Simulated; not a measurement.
# Collinear magnetic orders of MoSe2

Does MoSe2 prefer parallel or opposed moments?

Program: an electronic-structure code. Level of theory: PBEsol with U = 2 eV on Mo d; plane-wave spin-polarised DFT, collinear, default PAW files, self-consistent single point. Results are calculated unless marked as measured.

The database entry behind the starting cell has ideal inner coordinates that were not refined, so it need not match the best structure at ambient conditions.

## Step 1: Starting point

It takes space group P6_3/mmc (No. 194, hexagonal). The conventional cell has a = 3.288 Å, b = 3.288 Å, c = 12.900 Å, α = 90.00°, β = 90.00°, γ = 120.00°. Mo has 6 Se at 2.49 Å nearest. Nearest to Se lie 3 Mo at 2.49 Å. Farther neighbours and most contacts between anions are not listed.

## Step 2: Order 1, typed as ferro ++

The density is converged from the given moments; the state reached depends on that start.

All moments start parallel, the simplest order.

input.yaml

```yaml
crystal:
  lattice:
    - [3.288, 0.0, 0.0]
    - [-1.644, 2.8474915276, 0.0]
    - [0.0, 0.0, 12.9]
  atoms:
    - { symbol: Mo, position: [0.3333333333, 0.6666666667, 0.25], spin: 2.0 }
    - { symbol: Mo, position: [0.6666666667, 0.3333333333, 0.75], spin: 2.0 }
    - { symbol: Se, position: [0.3333333333, 0.6666666667, 0.625] }
    - { symbol: Se, position: [0.6666666667, 0.3333333333, 0.125] }
    - { symbol: Se, position: [0.3333333333, 0.6666666667, 0.875] }
    - { symbol: Se, position: [0.6666666667, 0.3333333333, 0.375] }
magnetization:
  spin_polarized: true
kpoints:
  mp_grid: { grid: [10, 10, 2] }
hamiltonian:
  xc: pbesol
  hubbard: { sites: [{ species: Mo, l: d, u_eff: 2.0 }] }
scf:
  occupations: { method: fermi_dirac, width: 0.05 }
checkpoint:
  write: ground.run
  compress: false
  write_wavefunctions: false
  write_every: 100000
```

Command:

```
$ dft run input.yaml --threads 4 --pin off --max-ram 15360MiB --backend cpu --events-out ev --progress --plain --runs-dir out
```

Numbers of over 12 decimals in the logs are rounded to 6 here.

The log of the run:

```text
Mo: projections on atomic orbitals take those of the free atom [Ar 3d10] 4s2 4p6 4d5 5s1, of charge +0.00 (hamiltonian.pseudopotentials.projection_atoms); the dataset's partial waves leave at most 6.0e-6 of an orbital's norm unspanned inside its sphere
Se: projections on atomic orbitals take those of the free atom [Ar] 3d10 4s2 4p4, of charge +0.00 (hamiltonian.pseudopotentials.projection_atoms); the dataset's partial waves leave at most 2.3e-6 of an orbital's norm unspanned inside its sphere
Engine: dft, aarch64-unknown-linux-gnu
Pseudopotentials: kind: paw
Pseudopotential: Mo, paw, valence charge 14, recommended cutoff 420 eV (normal), Mo.paw
Pseudopotential: Se, paw, valence charge 16, recommended cutoff 420 eV (normal), Se.paw
Functional definition: PBEsol
  exchange = pbesol_x
  correlation = pbesol_c
Crystal: 6 atoms, lattice volume = 120.777 Å³
Basis set: ecut = 420 eV, 2395 PW (Γ)
Bands: 58, of which v1, the nominal top of the filled ones, is band 46 counted from 1 (45 counted from 0)
Symmetry: 24 space group operations
Space group: P63/mmc (ITA 194), of the structure as read, at distance tolerance 4.9e-5 Å
Magnetic group: BNS 194.263 (UNI 1493), of the structure as read, at distance tolerance 4.9e-5 Å
k-points: 28 of 200
Non-local potential: Mo, projectors of the file, l = 0: 3, l = 1: 2, l = 2: 2, l = 3: 1
Non-local potential: Se, projectors of the file, l = 0: 2, l = 1: 2, l = 2: 3, l = 3: 1
PAW form: soft (Blöchl's): semilocal exchange-correlation on the pseudo side does not see the compensation charge
PAW frozen core: Mo, regenerated for the run's functional, and the local potential with it (the file was generated under x = pbe(κ = 0.804, μ = 0.219515), c = pbe(β = 0.066725))
PAW frozen core: Se, regenerated for the run's functional, and the local potential with it (the file was generated under x = pbe(κ = 0.804, μ = 0.219515), c = pbe(β = 0.066725))
PAW one-centre angular grid: Mo, 590 points (default); XC on 64 Gauss nodes
PAW one-centre angular grid: Se, 590 points (default); XC on 64 Gauss nodes
Initial density: superposition of atomic densities (chi_scale 0.1, normalization cell)
Starting moments: Σ|m| = 4 μB on 2 of 6 sites
Initial wavefunctions: pseudopotential atomic-orbital guess
Functional: x = pbesol(κ = 0.804, μ = 0.123457), c = pbesol(β = 0.046)
SCF iter   1: F=—  HF=-31491.419581 eV  |F-HF|=—  |Δ(HF+E_count)|=         —  Δρ=7.47e-2 (↑7.47e-2 ↓3.49e-2)  dr2=7.80e0  dr2_m=2.47e0  M=0.090 μB ∫|m|=1.701 μB  β_m=0.30  ethr=3.10e-3  ⟨swp⟩=6.2  Hψ=11632  notcnv=0  defer=2
preconditioner: auto → Kerker (q_TF=auto, 2.607 Å⁻¹)  [metal: Δε(μ)=0.050 eV  Ē_g=10.039 eV  σ=0.050 eV  W_gap=0.24  n_scr=40 (ndim 8)  ℏωp=20.3 eV  f_vac=0.027  D(μ)=0.85/eV (n_scr^D=4)]
spin=Collinear: Kerker preconditioning applied to the charge; magnetization (m = ρ↑ − ρ↓) channel mixes plain (no charge-response kernel on spin).
SCF iter   2: F=—  HF=-31490.807254 eV  |F-HF|=—  |Δ(HF+E_count)|=   6.12e-1  Δρ=4.87e-2 (↑4.87e-2 ↓2.82e-2)  dr2=2.33e0  dr2_m=1.30e0  M=0.032 μB ∫|m|=1.510 μB  β_m=0.30  ethr=3.10e-3  ⟨swp⟩=2.0  Hψ=4415  notcnv=0  defer=197
preconditioner: auto → Resta (q_TF=auto, 2.607 Å⁻¹)  ε∞=5.3  [insulator: Δε(μ)=0.116 eV  Ē_g=9.810 eV  σ=0.050 eV  W_gap=0.52  n_scr=40 (ndim 8)  ℏωp=20.3 eV  f_vac=0.028  D(μ)=0.45/eV (n_scr^D=2)  ε∞_Penn≈5.3]
spin=Collinear: Resta preconditioning applied to the charge; magnetization (m = ρ↑ − ρ↓) channel mixes plain (no charge-response kernel on spin).
SCF iter   3: F=—  HF=-31490.615485 eV  |F-HF|=—  |Δ(HF+E_count)|=   1.92e-1  Δρ=2.68e-2 (↑2.52e-2 ↓2.68e-2)  dr2=5.20e-1  dr2_m=6.84e-1  M=0.013 μB ∫|m|=1.350 μB  β_m=0.30  ethr=2.53e-3  ⟨swp⟩=2.0  Hψ=4260  notcnv=0  defer=201
SCF iter   4: F=—  HF=-31490.748895 eV  |F-HF|=—  |Δ(HF+E_count)|=   1.33e-1  Δρ=2.21e-2 (↑2.21e-2 ↓1.64e-2)  dr2=1.66e-1  dr2_m=4.02e-1  M=0.001 μB ∫|m|=1.096 μB  β_m=0.30  ethr=5.65e-4  ⟨swp⟩=2.4  Hψ=4680  notcnv=0  defer=210
SCF iter   5: F=—  HF=-31490.845299 eV  |F-HF|=—  |Δ(HF+E_count)|=   9.64e-2  Δρ=1.52e-2 (↑1.35e-2 ↓1.52e-2)  dr2=1.40e-2  dr2_m=2.28e-1  M=0.000 μB ∫|m|=0.930 μB  β_m=0.30  ethr=1.80e-4  ⟨swp⟩=2.1  Hψ=4313  notcnv=0  defer=221
SCF iter   6: F=—  HF=-31490.920454 eV  |F-HF|=—  |Δ(HF+E_count)|=   7.52e-2  Δρ=1.20e-2 (↑1.20e-2 ↓1.02e-2)  dr2=8.71e-3  dr2_m=1.36e-1  M=0.000 μB ∫|m|=0.767 μB  β_m=0.30  ethr=1.52e-5  ⟨swp⟩=2.0  Hψ=4868  notcnv=0  defer=221
SCF iter   7: F=—  HF=-31490.964856 eV  |F-HF|=—  |Δ(HF+E_count)|=   4.44e-2  Δρ=8.72e-3 (↑8.46e-3 ↓8.72e-3)  dr2=1.01e-3  dr2_m=8.16e-2  M=0.000 μB ∫|m|=0.641 μB  β_m=0.30  ethr=9.47e-6  ⟨swp⟩=1.5  Hψ=3869  notcnv=0  defer=221
Mixer restart at iter 7: flushing history
spin-set hold released at iteration 7 (site moments contracting): the magnetisation degrees of freedom join the quasi-Newton model from the next iteration; the mixer history was flushed
SCF iter   8: F=—  HF=-31490.993233 eV  |F-HF|=—  |Δ(HF+E_count)|=   2.84e-2  Δρ=6.78e-3 (↑6.69e-3 ↓6.78e-3)  dr2=3.97e-4  dr2_m=5.01e-2  M=0.000 μB ∫|m|=0.534 μB  β_m=0.62  ethr=1.10e-6  ⟨swp⟩=2.0  Hψ=4066  notcnv=0  defer=221
SCF iter   9: F=—  HF=-31491.044266 eV  |F-HF|=—  |Δ(HF+E_count)|=   5.10e-2  Δρ=1.28e-3 (↑9.00e-4 ↓1.28e-3)  dr2=6.56e-4  dr2_m=1.30e-3  M=0.000 μB ∫|m|=0.126 μB  β_m=0.78  ethr=4.32e-7  ⟨swp⟩=3.1  Hψ=6917  notcnv=0  defer=214
SCF iter  10: F=—  HF=-31491.046576 eV  |F-HF|=—  |Δ(HF+E_count)|=   2.31e-3  Δρ=6.71e-4 (↑6.71e-4 ↓2.52e-4)  dr2=1.34e-3  dr2_m=1.63e-4  M=0.000 μB ∫|m|=0.045 μB  β_m=0.75  ethr=4.32e-7  ⟨swp⟩=2.3  Hψ=5967  notcnv=0  defer=204
SCF iter  11: F=—  HF=-31491.046708 eV  |F-HF|=—  |Δ(HF+E_count)|=   1.33e-4  Δρ=1.27e-4 (↑8.67e-5 ↓1.27e-4)  dr2=1.62e-5  dr2_m=1.15e-5  M=-0.000 μB ∫|m|=0.012 μB  β_m=0.79  ethr=4.32e-7  ⟨swp⟩=2.0  Hψ=4836  notcnv=0  defer=204
SCF iter  12: F=—  HF=-31491.046733 eV  |F-HF|=—  |Δ(HF+E_count)|=   2.47e-5  Δρ=3.01e-5 (↑1.84e-5 ↓3.01e-5)  dr2=5.18e-7  dr2_m=6.02e-7  M=-0.000 μB ∫|m|=0.002 μB  β_m=0.75  ethr=1.76e-8  ⟨swp⟩=2.0  Hψ=5598  notcnv=0  defer=204
SCF iter  13: F=—  HF=-31491.046734 eV  |F-HF|=—  |Δ(HF+E_count)|=   5.79e-7  Δρ=1.47e-5 (↑1.08e-5 ↓1.47e-5)  dr2=6.91e-8  dr2_m=1.72e-7  M=-0.000 μB ∫|m|=0.001 μB  β_m=0.87  ethr=1.09e-10  ⟨swp⟩=1.9  Hψ=10101  notcnv=0
iter 14 did not close the SCF: its close was put off for a magnetic moment that had not settled (scf_convergence_deferred on its scf_iter line)
SCF iter  14: F=-31491.046734 eV  HF=-31491.046734 eV  |F-HF|=1.86e-8  |Δ(HF+E_count)|=   5.45e-7  Δρ=3.25e-6 (↑3.25e-6 ↓2.99e-6)  dr2=3.10e-9  dr2_m=1.03e-8  M=-0.000 μB ∫|m|=0.000 μB  β_m=0.94  ethr=7.51e-11  ⟨swp⟩=3.0  Hψ=8553  notcnv=0
iter 15 did not close the SCF: its close was put off for a magnetic moment that had not settled (scf_convergence_deferred on its scf_iter line)
SCF iter  15: F=-31491.046734 eV  HF=-31491.046734 eV  |F-HF|=1.46e-10  |Δ(HF+E_count)|=   3.50e-8  Δρ=3.73e-7 (↑3.73e-7 ↓3.54e-7)  dr2=1.01e-10  dr2_m=1.24e-10  M=-0.000 μB ∫|m|=0.000 μB  β_m=0.97  ethr=3.37e-12  ⟨swp⟩=1.0  Hψ=9505  notcnv=0
SCF iter  16: F=-31491.046734 eV  HF=-31491.046734 eV  |F-HF|=1.46e-11  |Δ(HF+E_count)|=  3.53e-10  Δρ=5.25e-8 (↑4.83e-8 ↓5.25e-8)  dr2=7.90e-12  dr2_m=1.71e-12  M=0.000 μB ∫|m|=0.000 μB  ethr=1.00e-12  ⟨swp⟩=1.4  Hψ=8684  notcnv=0
SCF 1 converged in 16 iterations: F = -31491.046734 eV  dr2 = 7.90e-12
  greatest PAW one-centre occupation: 1.000 electrons in one spin orbital (limit 2), on the Se atom at site 4 (counted from 0), in its partial waves of l = 2
WARN: the starting moments were not kept: the SCF closed with an absolute magnetisation of 1.7e-6 μB, where they sum to 4 μB in size (2 sites). That is at most 0.1 of that sum. Measured as dr2_m measures the in/out step, that magnetisation stands 1.8e-13 eV from none, at or under the dr2_threshold of 1.0e-7 eV: it is no larger than a step whose dr2_m would equal this threshold. The system may hold no moment; this SCF [...]
SCF converged after 16 iterations
Magnetization: 0.0000 μB (46.0000 up, 46.0000 down)
Absolute magnetization: 0.0000 μB (∫|ρ↑−ρ↓|, with the PAW one-centre terms)
Spin contamination: 0.0000 ħ² per cell (⟨S²⟩ above its minimum at these occupations)
Per-site moments (μB) at R_I (Å): [(-7.539556614638634e-9, 1.027432), (-7.539556844869955e-9, 1.027432), (7.529375720001435e-8, 1.027432), (7.529375717678552e-8, 1.027432), (7.529375720064506e-8, 1.027432), (7.529375714101339e-8, 1.027432)]
Free energy (F): -31491.046734 eV
Harris-Foulkes:  -31491.046734 eV  (|F-HF|=1.46e-11)
Internal energy: -31491.046729 eV  (E = F + TS)
E sigma→0 (E₀):  -31491.046732 eV
Entropy (-TS):   -0.000005 eV (-0.001 meV/atom)
Fermi energy:    12.756578 eV
--- Per-component energies (eV) ---
  E_band       = -1641.210702
  E_kinetic    = 1364.394373
  E_local      = -12159.724959  (includes V_loc(G=0)·N_el)
  E_nonlocal   = -2079.343014
  E_hartree    = 5754.418959
  E_xc         = -782.017245
  E_vxc        = -854.432569  (∫ρ·V_xc dr)
  E_hubbard    = 4.951653  (on-site DFT+U / exact-exchange correction)
  E_vhub       = -0.761414  (the Hubbard potential's part of the band-sum identity)
  E_paw        = -13759.810170  (= ΣΔE_a)
  E_vpaw       = 579.821395  (= ΣTr[D̂ρ^β])
  E_aug_tail   = -0.002313  (compensation charges beyond the density's cutoff)
  E_ewald      = -9838.366413
  E_core_change = 4.452400  (= ΣΔE_core)
  E_smearing   = -0.000005  (= −TS)
  E_closure    = 0.000000  (closes the sum)
  Σ components = -31491.046734   (vs F -31491.046734, Δ=0.00e0)
Occupation matrices written to <dir>
```

It took 10 s on 4 threads of Arm Neoverse V1, shared host; peak memory 0.72 GiB.

The column dr2 measures how far the density is from self-consistency, as an energy; F and HF (Harris–Foulkes) agree once it is small.

The site moment vanishes on all atoms.

The run ends non-magnetic by the rule used here (no moment over 0.15 μB; the largest is 0.000).

## Step 3: Run 2 (antiferro q=(0,1/2,0) +−+−)

Wavevectors q are in fractions of the reciprocal vectors of the first cell as typed.

Opposed moments come next; the k mesh has the same density, so that energies compare.

The cell is doubled to 12 atoms to hold this order.

input.yaml, the sections that differ from step 2:

```yaml
crystal:
  lattice:
    - [3.288, 0.0, 0.0]
    - [-3.288, 5.6949830552, 0.0]
    - [0.0, 0.0, 12.9]
  atoms:
    - { symbol: Mo, position: [0.3333333333, 0.3333333334, 0.25], spin: 2.0 }
    - { symbol: Mo, position: [0.3333333333, 0.8333333333, 0.25], spin: -2.0 }
    - { symbol: Mo, position: [0.6666666667, 0.1666666666, 0.75], spin: 2.0 }
    - { symbol: Mo, position: [0.6666666667, 0.6666666666, 0.75], spin: -2.0 }
    - { symbol: Se, position: [0.3333333333, 0.3333333334, 0.625] }
    - { symbol: Se, position: [0.3333333333, 0.8333333333, 0.625] }
    - { symbol: Se, position: [0.6666666667, 0.1666666666, 0.125] }
    - { symbol: Se, position: [0.6666666667, 0.6666666666, 0.125] }
    - { symbol: Se, position: [0.3333333333, 0.3333333334, 0.875] }
    - { symbol: Se, position: [0.3333333333, 0.8333333333, 0.875] }
    - { symbol: Se, position: [0.6666666667, 0.1666666666, 0.375] }
    - { symbol: Se, position: [0.6666666667, 0.6666666666, 0.375] }
kpoints:
  mp_grid: { grid: [10, 5, 2] }
# magnetization, hamiltonian, scf, checkpoint: as in step 2
```

The log of the run:

```text
[...]
Crystal: 12 atoms, lattice volume = 241.554 Å³
Basis set: ecut = 420 eV, 4707 PW (Γ)
Bands: 116, of which v1, the nominal top of the filled ones, is band 92 counted from 1 (91 counted from 0)
Symmetry: 8 space group operations
[...]
k-points: 36 of 100
[...]
Starting moments: Σ|m| = 8 μB on 4 of 12 sites
Starting magnetic order: antiferromagnet; a translation exchanges its spin sublattices: spin-degenerate at every k-point
[...]
the translation (0, 0.5, 0) carries every atom to within crystal.symmetry.tolerance of an atom of its element with the starting moment reversed, but both spin channels are solved: the dense FFT box has an odd point count along it
SCF iter   1: F=—  HF=-62983.822851 eV  |F-HF|=—  |Δ(HF+E_count)|=         —  Δρ=5.16e-2 (↑5.16e-2 ↓5.16e-2)  dr2=1.55e1  dr2_m=3.35e0  M=0.000 μB ∫|m|=4.307 μB  β_m=0.30  ethr=3.10e-3  ⟨swp⟩=6.1  Hψ=29857  notcnv=0  defer=135
[...]
SCF iter  18: F=-62982.093467 eV  HF=-62982.093467 eV  |F-HF|=3.93e-10  |Δ(HF+E_count)|=   1.78e-8  Δρ=3.07e-7 (↑3.07e-7 ↓3.05e-7)  dr2=2.68e-10  dr2_m=1.74e-10  M=-0.000 μB ∫|m|=0.000 μB  ethr=7.42e-12  ⟨swp⟩=1.0  Hψ=22614  notcnv=0
SCF 1 converged in 18 iterations: F = -62982.093467 eV  dr2 = 2.68e-10
[...]
SCF converged after 18 iterations
Magnetization: -0.0000 μB (92.0000 up, 92.0000 down)
Absolute magnetization: 0.0000 μB (∫|ρ↑−ρ↓|, with the PAW one-centre terms)
[...]
Per-site moments (μB) at R_I (Å): [(1.04848160049537e-6, 1.027432), (-1.1082374859618952e-6, 1.027432), (1.0484816008818153e-6, 1.027432), (-1.1082374862396827e-6, 1.027432), (-8.468359262433706e-7, 1.027432), (8.702290611626959e-7, 1.027432), (-8.468359263315121e-7, 1.027432), (8.70229061247517e-7, 1.027432), (-8.468359263850149e-7, 1.027432), (8.702290610511626e-7, 1.027432), (-8.468359262939057e-7, 1.027432), (8.702290611284033e-7, 1.027432)]
Free energy (F): -62982.093467 eV
[...]
Internal energy: -62982.093457 eV  (E = F + TS)
E sigma→0 (E₀):  -62982.093462 eV
Entropy (-TS):   -0.000010 eV (-0.001 meV/atom)
Fermi energy:    12.756581 eV
[...]
--- Band table (eV; the first three rows and the last of 72) ---
  k-point 0 ↑: bands = [... 88 lower, 11.2472, 11.2516, 11.5855, 12.3699, 13.7729, 13.8196, 14.0914, 14.3702, ... 20 higher]
  k-point 1 ↑: bands = [... 88 lower, 11.1513, 11.1513, 12.1870, 12.1870, 13.7940, 13.7940, 14.2447, 14.2447, ... 20 higher]
  k-point 2 ↑: bands = [... 88 lower, 11.0639, 11.2597, 11.7704, 12.1196, 13.7970, 13.8646, 13.8989, 14.3802, ... 20 higher]
  k-point 35 ↓: bands = [... 88 lower, 11.3723, 11.3723, 11.3723, 11.3723, 13.7645, 13.7645, 13.7645, 13.7645, ... 20 higher]
Occupation matrices written to <dir>
```

It took 2.8 min on 4 threads; peak memory 2.7 GiB; 11 min of CPU time.

The site moment vanishes on all atoms.

The run ends non-magnetic by the rule used here (no moment over 0.15 μB; the largest is 0.000).

## Step 4: Summary of results

| Item | Value |
| --- | --- |
| lowest state found | non-magnetic |
| starts that kept a moment | 0 of 2 |

In words: None of the 2 starts keeps a moment, so these runs find no magnetism at this level; orders in larger cells may still exist. The runs' energies spread over under 0.001 meV an atom.

Caveats: Only the starts of this study were tried; further patterns, canted and longer-period orders are not in the ranking. The cell is a database entry; whether it is the phase that this substance takes at low temperature was not checked, so the results belong to this structure alone.

[Logs and program files are shortened in this print: banners, set-up blocks, solver, clock and traceback lines can be left out without a mark of their own.]

[Logs are printed without paths, hosts, clocks, repeated set-up lines and the standing remarks that a program may print on its own settings, such as how far it seeks lower states.]

[Hosts, paths, dates, database ids (printed as entryN), source tags and the programs' standing remarks are cut or masked in the printed files.]

[Where a cell is said to come from a database of computed structures, the database is the Materials Project.]
